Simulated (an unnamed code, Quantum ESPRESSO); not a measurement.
# Bands by layer and vacuum level of the (100) face of zinc-blende InAs (slab In7As8), part 4 of 6

How far below the vacuum do the levels of the (100) face of zinc-blende InAs (slab In7As8) lie, and where along the normal do they sit?

The unnamed code and Quantum ESPRESSO 7.5; DFT, PBEsol, plane-wave PAW, default files, scalar-relativistic (the session's first sound run).

So far, work function, upper face (eV): step 3 (relaxation) 5.82; step 4 (layer-resolved bands, DOS and potential) 5.81.

## Step 7: The same cell in Quantum ESPRESSO

This step: DFT, PBEsol, plane waves, ultrasoft GBRV pseudopotentials, scalar-relativistic (Quantum ESPRESSO 7.5).

The main run's cell is run in Quantum ESPRESSO, with other potentials, to see which digits hang on the program.

File scf.in:

```
&control
  calculation = 'scf'
  prefix = 'pes'
  outdir = './tmp'
  pseudo_dir = './pp'
  tprnfor = .true.
/
&system
  ibrav = 0
  nat = 15
  ntyp = 2
  ecutwfc = 40.0
  ecutrho = 200.0
  occupations = 'smearing'
  nbnd = 89
  smearing = 'fd'
  degauss = 0.00367
/
&electrons
  conv_thr = 9e-08
  mixing_beta = 0.3
  electron_maxstep = 120
  mixing_mode = 'local-TF'
/
ATOMIC_SPECIES
As 74.9216 as_pbesol_v1.uspp.F.UPF
In 114.8180 in_pbesol_v1.4.uspp.F.UPF
CELL_PARAMETERS angstrom
 4.268096531 0.000000000 0.000000000
 -4.268096531 4.268096531 0.000000000
 0.000000000 0.000000000 34.126000000
ATOMIC_POSITIONS crystal
As 0.500000000 1.000000000 0.814063824
In 1.000000000 0.500000000 0.769672973
As 0.500000000 0.500000000 0.723397459
In 1.000000000 1.000000000 0.678914073
As 0.500000000 1.000000000 0.633485511
In 1.000000000 0.500000000 0.588436969
As 0.500000000 0.500000000 0.544218484
In 1.000000000 1.000000000 0.500000000
As 0.500000000 1.000000000 0.455781516
In 1.000000000 0.500000000 0.411563031
As 0.500000000 0.500000000 0.366514489
In 1.000000000 1.000000000 0.321085927
As 0.500000000 1.000000000 0.276602541
In 1.000000000 0.500000000 0.230327027
As 0.500000000 0.500000000 0.185936176
K_POINTS automatic
12 12 1 0 0 0
```

Run with:

```bash
$ OMP_NUM_THREADS=1 mpirun -n 8 pw.x -nk 8 -in scf.in > scf.out
```

Output:

```text
Program PWSCF v.7.5 starts

     This program is part of the open-source Quantum ESPRESSO suite
     for quantum simulation of materials; please cite
         "P. Giannozzi et al., J. Phys.:Condens. Matter 21 395502 (2009);
         "P. Giannozzi et al., J. Phys.:Condens. Matter 29 465901 (2017);
         "P. Giannozzi et al., J. Chem. Phys. 152 154105 (2020);
          URL
     in publications or presentations arising from this work. More details at

     Parallel version (MPI & OpenMP), running on       8 processor cores
     Number of MPI processes:                 8
     Threads/MPI process:                     1

     MPI processes distributed on     1 nodes
     77577 MiB available memory on the printing compute node when the environment starts

     Current dimensions of program PWSCF are:
     Max number of different atomic species (ntypx) = 10
     Max number of k-points (npk) =  40000
     Max angular momentum in pseudopotentials (lmaxx) =  4
     Message from routine setup:
     using ibrav=0 with symmetry is DISCOURAGED, use correct ibrav instead

     K-points division:     npool     =       8
     Subspace diagonalization in iterative solution of the eigenvalue problem:
     a serial algorithm will be used

     G-vector sticks info
     --------------------
     sticks:   dense  smooth     PW     G-vecs:    dense   smooth      PW
     Sum        1041     829    241               200539   143383   22997

     Using Slab Decomposition

     bravais-lattice index     =            0
     lattice parameter (alat)  =       8.0655  a.u.
     unit-cell volume          =    4195.1786 (a.u.)^3
     number of atoms/cell      =           15
     number of atomic types    =            2
     number of electrons       =       131.00
     number of Kohn-Sham states=           89
     kinetic-energy cutoff     =      40.0000  Ry
     charge density cutoff     =     200.0000  Ry
     scf convergence threshold =      9.0E-08
     mixing beta               =       0.3000
     number of iterations used =            8  local-TF  mixing
     Exchange-correlation= SLA  PW   PSX  PSC
                           (   1   4  10   8   0   0   0)

     celldm(1)=   8.065534  celldm(2)=   0.000000  celldm(3)=   0.000000
     celldm(4)=   0.000000  celldm(5)=   0.000000  celldm(6)=   0.000000

     crystal axes: (cart. coord. in units of alat)
               a(1) = (   1.000000   0.000000   0.000000 )
               a(2) = (  -1.000000   1.000000   0.000000 )
               a(3) = (   0.000000   0.000000   7.995602 )

     reciprocal axes: (cart. coord. in units 2 pi/alat)
               b(1) = (  1.000000  1.000000 -0.000000 )
               b(2) = (  0.000000  1.000000  0.000000 )
               b(3) = (  0.000000 -0.000000  0.125069 )

     PseudoPot. # 1 for As read from file:
     ./pp/as_pbesol_v1.uspp.F.UPF
     Pseudo is Ultrasoft + core correction, Zval =  5.0
     Generated by new atomic code, or converted to UPF format
     Using radial grid of  875 points,  6 beta functions with:
                l(1) =   0
                l(2) =   0
                l(3) =   1
                l(4) =   1
                l(5) =   2
                l(6) =   2
     Q(r) pseudized with  8 coefficients,  rinner =    1.300   1.300   1.300
                                                       1.300   1.300

     PseudoPot. # 2 for In read from file:
     ./pp/in_pbesol_v1.4.uspp.F.UPF
     Pseudo is Ultrasoft + core correction, Zval = 13.0
     Generated by new atomic code, or converted to UPF format
     Using radial grid of  889 points,  6 beta functions with:
                l(1) =   0
                l(2) =   0
                l(3) =   1
                l(4) =   1
                l(5) =   2
                l(6) =   2
     Q(r) pseudized with  6 coefficients,  rinner =    1.400   1.400   1.400
                                                       1.400   1.400

     atomic species   valence    mass     pseudopotential
     As                5.00    74.92160     As( 1.00)
     In               13.00   114.81800     In( 1.00)

      8 Sym. Ops. (no inversion) found

   Cartesian axes

     site n.     atom                  positions (alat units)
         1        As     tau(   1) = (  -0.5000000   1.0000000   6.5089301  )
         2        In     tau(   2) = (   0.5000000   0.5000000   6.1539986  )
         3        As     tau(   3) = (   0.0000000   0.5000000   5.7839980  )
         4        In     tau(   4) = (   0.0000000   1.0000000   5.4283265  )
         5        As     tau(   5) = (  -0.5000000   1.0000000   5.0650978  )
         6        In     tau(   6) = (   0.5000000   0.5000000   4.7049076  )
         7        As     tau(   7) = (   0.0000000   0.5000000   4.3513543  )
         8        In     tau(   8) = (   0.0000000   1.0000000   3.9978009  )
         9        As     tau(   9) = (  -0.5000000   1.0000000   3.6442475  )
        10        In     tau(  10) = (   0.5000000   0.5000000   3.2906941  )
        11        As     tau(  11) = (   0.0000000   0.5000000   2.9305039  )
        12        In     tau(  12) = (   0.0000000   1.0000000   2.5672752  )
        13        As     tau(  13) = (  -0.5000000   1.0000000   2.2116038  )
        14        In     tau(  14) = (   0.5000000   0.5000000   1.8416032  )
        15        As     tau(  15) = (   0.0000000   0.5000000   1.4866716  )

     number of k points=    28  Fermi-Dirac smearing, width (Ry)=  0.0037
                       cart. coord. in units 2pi/alat
        k(    1) = (   0.0000000   0.0000000   0.0000000), wk =   0.0138889
        k(    2) = (   0.0000000   0.0833333   0.0000000), wk =   0.0555556
        k(    3) = (   0.0000000   0.1666667   0.0000000), wk =   0.0555556
        k(    4) = (   0.0000000   0.2500000   0.0000000), wk =   0.0555556
        k(    5) = (   0.0000000   0.3333333   0.0000000), wk =   0.0555556
        k(    6) = (   0.0000000   0.4166667   0.0000000), wk =   0.0555556
        k(    7) = (   0.0000000  -0.5000000   0.0000000), wk =   0.0277778
        k(    8) = (   0.0833333   0.0833333   0.0000000), wk =   0.0555556
        k(    9) = (   0.0833333   0.1666667   0.0000000), wk =   0.1111111
        k(   10) = (   0.0833333   0.2500000   0.0000000), wk =   0.1111111
        k(   11) = (   0.0833333   0.3333333   0.0000000), wk =   0.1111111
        k(   12) = (   0.0833333   0.4166667   0.0000000), wk =   0.1111111
        k(   13) = (   0.0833333   0.5000000   0.0000000), wk =   0.0555556
        k(   14) = (   0.1666667   0.1666667   0.0000000), wk =   0.0555556
[...]
Davidson diagonalization with overlap
     c_bands:  1 eigenvalues not converged
     ethr =  1.33E-08,  avg # of iterations =  4.4

     negative rho (up, down):  2.784E-04 0.000E+00

     total energy              =   -1252.09164705 Ry
     estimated scf accuracy    <       0.00000221 Ry

     iteration # 18     ecut=    40.00 Ry     beta= 0.30
     Davidson diagonalization with overlap
     ethr =  1.68E-09,  avg # of iterations =  2.8

     negative rho (up, down):  2.258E-04 0.000E+00

     total energy              =   -1252.09164792 Ry
     estimated scf accuracy    <       0.00000027 Ry

     iteration # 19     ecut=    40.00 Ry     beta= 0.30
     Davidson diagonalization with overlap
     ethr =  2.05E-10,  avg # of iterations =  4.4

     negative rho (up, down):  2.576E-04 0.000E+00

     End of self-consistent calculation

          k = 0.0000 0.0000 0.0000 ( 17893 PWs)   bands (ev):

   -12.3573 -12.2625 -12.2148 -12.1839 -12.1839 -12.1143 -12.1142 -12.1055
   -12.0996 -12.0996 -12.0755 -12.0730 -12.0709 -12.0427 -12.0404 -12.0138
   -12.0127 -11.9419 -11.9419 -11.9400 -11.9399 -11.8750 -11.8749 -11.8475
   -11.8474 -11.6513 -11.6513 -11.5495 -11.5495 -11.5182 -11.5182 -11.4674
   -11.4673 -11.4212 -11.4212  -9.6351  -9.3113  -9.0148  -8.6657  -8.2678
    -7.9360  -7.3695  -7.3410  -3.4725  -2.8398  -2.1131  -1.3018  -0.4378
    -0.0479  -0.0479   0.3090   0.3090   0.4293   0.6397   0.6397   1.0344
     1.0344   1.2945   1.4896   1.4896   1.8931   1.8931   2.2718   2.2718
     2.3332   3.0607   3.0607   3.0680   3.7450   3.8509   3.9984   4.3453
     4.3820   4.5104   4.7233   4.7235   4.9062   4.9906   5.2122   5.6642
     5.9549   6.3262   6.3262   7.0158   7.0158   7.4795   7.7642   7.7997
     7.7997

          k = 0.0000 0.0833 0.0000 ( 17893 PWs)   bands (ev):

   -12.3552 -12.2627 -12.2133 -12.1880 -12.1832 -12.1193 -12.1150 -12.1072
   -12.1012 -12.1002 -12.0714 -12.0708 -12.0695 -12.0413 -12.0392 -12.0149
   -12.0139 -11.9463 -11.9446 -11.9418 -11.9395 -11.8739 -11.8736 -11.8485
   -11.8484 -11.6489 -11.6484 -11.5533 -11.5493 -11.5233 -11.5181 -11.4667
   -11.4649 -11.4222 -11.4221  -9.5870  -9.2660  -8.9729  -8.6293  -8.2386
[...]
7.9269

          k = 0.0000 0.1667 0.0000 ( 17894 PWs)   bands (ev):

[...]
7.8596

          k = 0.0000 0.2500 0.0000 ( 17928 PWs)   bands (ev):

[...]
7.9510

          k = 0.0000 0.3333 0.0000 ( 17920 PWs)   bands (ev):

[...]
8.1856

          k = 0.0000 0.4167 0.0000 ( 17866 PWs)   bands (ev):

[...]
8.1382

          k = 0.0000-0.5000 0.0000 ( 17872 PWs)   bands (ev):

[...]
8.1274

          k = 0.0833 0.0833 0.0000 ( 17871 PWs)   bands (ev):

[...]
7.9713

          k = 0.0833 0.1667 0.0000 ( 17899 PWs)   bands (ev):

[...]
7.6753

          k = 0.0833 0.2500 0.0000 ( 17917 PWs)   bands (ev):

[...]
7.7223

          k = 0.0833 0.3333 0.0000 ( 17915 PWs)   bands (ev):

[...]
8.0137

          k = 0.0833 0.4167 0.0000 ( 17880 PWs)   bands (ev):

[...]
7.9571

          k = 0.0833 0.5000 0.0000 ( 17896 PWs)   bands (ev):

[...]
8.1888

          k = 0.1667 0.1667 0.0000 ( 17903 PWs)   bands (ev):

[...]
7.5382

          k = 0.1667 0.2500 0.0000 ( 17905 PWs)   bands (ev):

[...]
7.7675

          k = 0.1667 0.3333 0.0000 ( 17915 PWs)   bands (ev):

[...]
8.0487

          k = 0.1667 0.4167 0.0000 ( 17916 PWs)   bands (ev):

[...]
k = 0.1667 0.5000 0.0000 ( 17930 PWs)   bands (ev):

[...]
k = 0.2500 0.2500 0.0000 ( 17933 PWs)   bands (ev):

[...]
k = 0.2500 0.3333 0.0000 ( 17938 PWs)   bands (ev):

[...]
k = 0.2500 0.4167 0.0000 ( 17939 PWs)   bands (ev):

[...]
8.5224

          k = 0.2500 0.5000 0.0000 ( 17952 PWs)   bands (ev):

[...]
8.4931

          k = 0.3333 0.3333 0.0000 ( 17958 PWs)   bands (ev):

[...]
8.9779

          k = 0.3333 0.4167 0.0000 ( 17981 PWs)   bands (ev):

[...]
9.2398

          k = 0.3333 0.5000 0.0000 ( 17968 PWs)   bands (ev):

[...]
9.3435

          k = 0.4167 0.4167 0.0000 ( 17994 PWs)   bands (ev):

[...]
9.5131

          k = 0.4167 0.5000 0.0000 ( 18008 PWs)   bands (ev):

[...]
9.4948

          k =-0.5000-0.5000 0.0000 ( 18024 PWs)   bands (ev):

[...]
-11.8477 -11.6181 -11.6181 -11.6155 -11.6155 -11.4895 -11.4895 -11.4555
   -11.4553 -11.4278 -11.4278  -7.7108  -7.7108  -7.5665  -7.5664  -7.3920
    -7.3920  -6.8385  -6.8385  -3.7078  -3.6446  -3.5670  -3.4083  -3.3982
    -3.0041  -3.0035  -0.6853  -0.6694  -0.6212  -0.6212  -0.3772  -0.3358
    -0.3126  -0.3126  -0.1931  -0.0854  -0.0854   0.1207   0.1483   1.4214
     1.4214   1.6069   1.6097   3.9483   3.9483   4.4135   4.4654   4.7235
     4.7235   5.0823   5.1862   5.6782   5.6782   5.8552   5.9565   6.3208
     6.5993   6.5993   8.0555   8.0555   8.3835   8.6704   9.0296   9.2601
     9.2603

     the Fermi energy is     2.1407 ev

!    total energy              =   -1252.09164828 Ry
     estimated scf accuracy    <       0.00000009 Ry
     smearing contrib. (-TS)   =      -0.00394539 Ry
     internal energy E=F+TS    =   -1252.08770290 Ry

     The total energy is F=E-TS. E is the sum of the following terms:
     one-electron contribution =   -4749.71180239 Ry
     hartree contribution      =    2441.32663495 Ry
     xc contribution           =    -511.65843418 Ry
     ewald contribution        =    1567.95589873 Ry

     convergence has been achieved in  19 iterations

     negative rho (up, down):  2.576E-04 0.000E+00

     Forces acting on atoms (cartesian axes, Ry/au):

     atom    1 type  1   force =     0.00000000    0.00000000    0.00092277
     atom    2 type  2   force =     0.00000000   -0.00000000    0.00018807
     atom    3 type  1   force =     0.00000000    0.00000000   -0.00063350
     atom    4 type  2   force =     0.00000000    0.00000000   -0.00014456
     atom    5 type  1   force =     0.00000000   -0.00000000    0.00025271
     atom    6 type  2   force =     0.00000000    0.00000000    0.00726051
     atom    7 type  1   force =     0.00000000    0.00000000   -0.00021333
     atom    8 type  2   force =     0.00000000    0.00000000    0.00000000
     atom    9 type  1   force =     0.00000000    0.00000000    0.00021333
     atom   10 type  2   force =     0.00000000    0.00000000   -0.00726051
     atom   11 type  1   force =     0.00000000    0.00000000   -0.00025271
     atom   12 type  2   force =     0.00000000    0.00000000    0.00014456
     atom   13 type  1   force =     0.00000000    0.00000000    0.00063350
     atom   14 type  2   force =     0.00000000   -0.00000000   -0.00018807
     atom   15 type  1   force =     0.00000000    0.00000000   -0.00092277

     Total force =     0.010405     Total SCF correction =     0.000742

     XML data file, charge density, pseudopotentials, collected wavefunctions

     Called by init_run:

     Called by electrons:

     Called by c_bands:

     Called by *egterg:

     Called by h_psi:

     General routines

     Parallel routines

=------------------------------------------------------------------------------=
   JOB DONE.
=------------------------------------------------------------------------------=
```

Hardware: 8 MPI ranks of Arm Neoverse V2, shared host.

Numbers from this step:

| Item | Value |
| --- | --- |
| free energy | -17035.5747 eV |
| Fermi energy | 2.141 eV |

## Step 8: Quantum ESPRESSO: planar potential

pp.x writes the bare plus Hartree potential and average.x takes its planar mean, whose flat part in the vacuum is the vacuum level.

File pp.in:

```
&inputpp
  prefix = 'pes'
  outdir = './tmp'
  filplot = 'v.dat'
  plot_num = 11
/
```

File average.in:

```
1
v.dat
1.0
400
3
3.779
```

Run with:

```bash
$ OMP_NUM_THREADS=1 pp.x -in pp.in > pp.out
$ OMP_NUM_THREADS=1 average.x < average.in > average.out
```

Output:

```text
[banner, memory and clock lines left out]
Program POST-PROC v.7.5 starts

          URL

     ./tmp/pes.save/

     IMPORTANT: XC functional enforced from input :
     Exchange-correlation= PBESOL
                           (   1   4  10   8   0   0   0)
     Any further DFT definition will be discarded
     Please, verify this is what you really want

     G-vector sticks info

     negative rho (up, down):  2.576E-04 0.000E+00

     Calling punch_plot, plot_num =  11
     Writing data to file  v.dat
     Message from routine chdens:
     namelist plot not found or invalid, exiting
```

Numbers from this step:

```yaml
work_function_upper_face: 5.808 eV
work_function_lower_face: 5.808 eV
```

The planar mean, electrostatic potential oscillates, so the rows of the table below give means over windows of 3.07 Å about each position, cut where the curve ends. Its maxima inside the range that stand out by 2 % of the span (Å: eV): 6.3: 18.3, 9.5: 17.7, 12.5: 17.4, 15.5: 17.2, 18.6: 17.2, 21.6: 17.4, 24.7: 17.7, 27.8: 18.3. Its minima: 5.6: 2.39, 7.8: -5.64, 10.9: -6.11, 14.1: -6.30, 17.1: -6.38, 20.0: -6.30, 23.2: -6.11, 26.3: -5.64, 28.5: 2.39.

From the Fermi level. Planar mean, electrostatic potential against z; means over each step:

```tsv
z (Å)	planar mean, electrostatic potential (eV)
1.53	5.81
4.60	5.62
7.67	1.89
10.74	1.59
13.81	1.48
16.88	1.50
19.95	1.47
23.02	1.56
26.09	1.81
29.16	6.95
32.23	5.81
```

(Part 4 of 6 ends here.)

[Logs are printed without paths, hosts, clocks, repeated set-up lines and the standing remarks that a program may print on its own settings, such as how far it seeks lower states.]

[Hosts, paths, dates, database ids (printed as entryN), source tags and the programs' standing remarks are cut or masked in the printed files.]

[Maps of the electrostatic potential energy from the unnamed code leave out the sawtooth potential of an applied field or a dipole correction, so their vacuum need not be flat; work functions include it.]
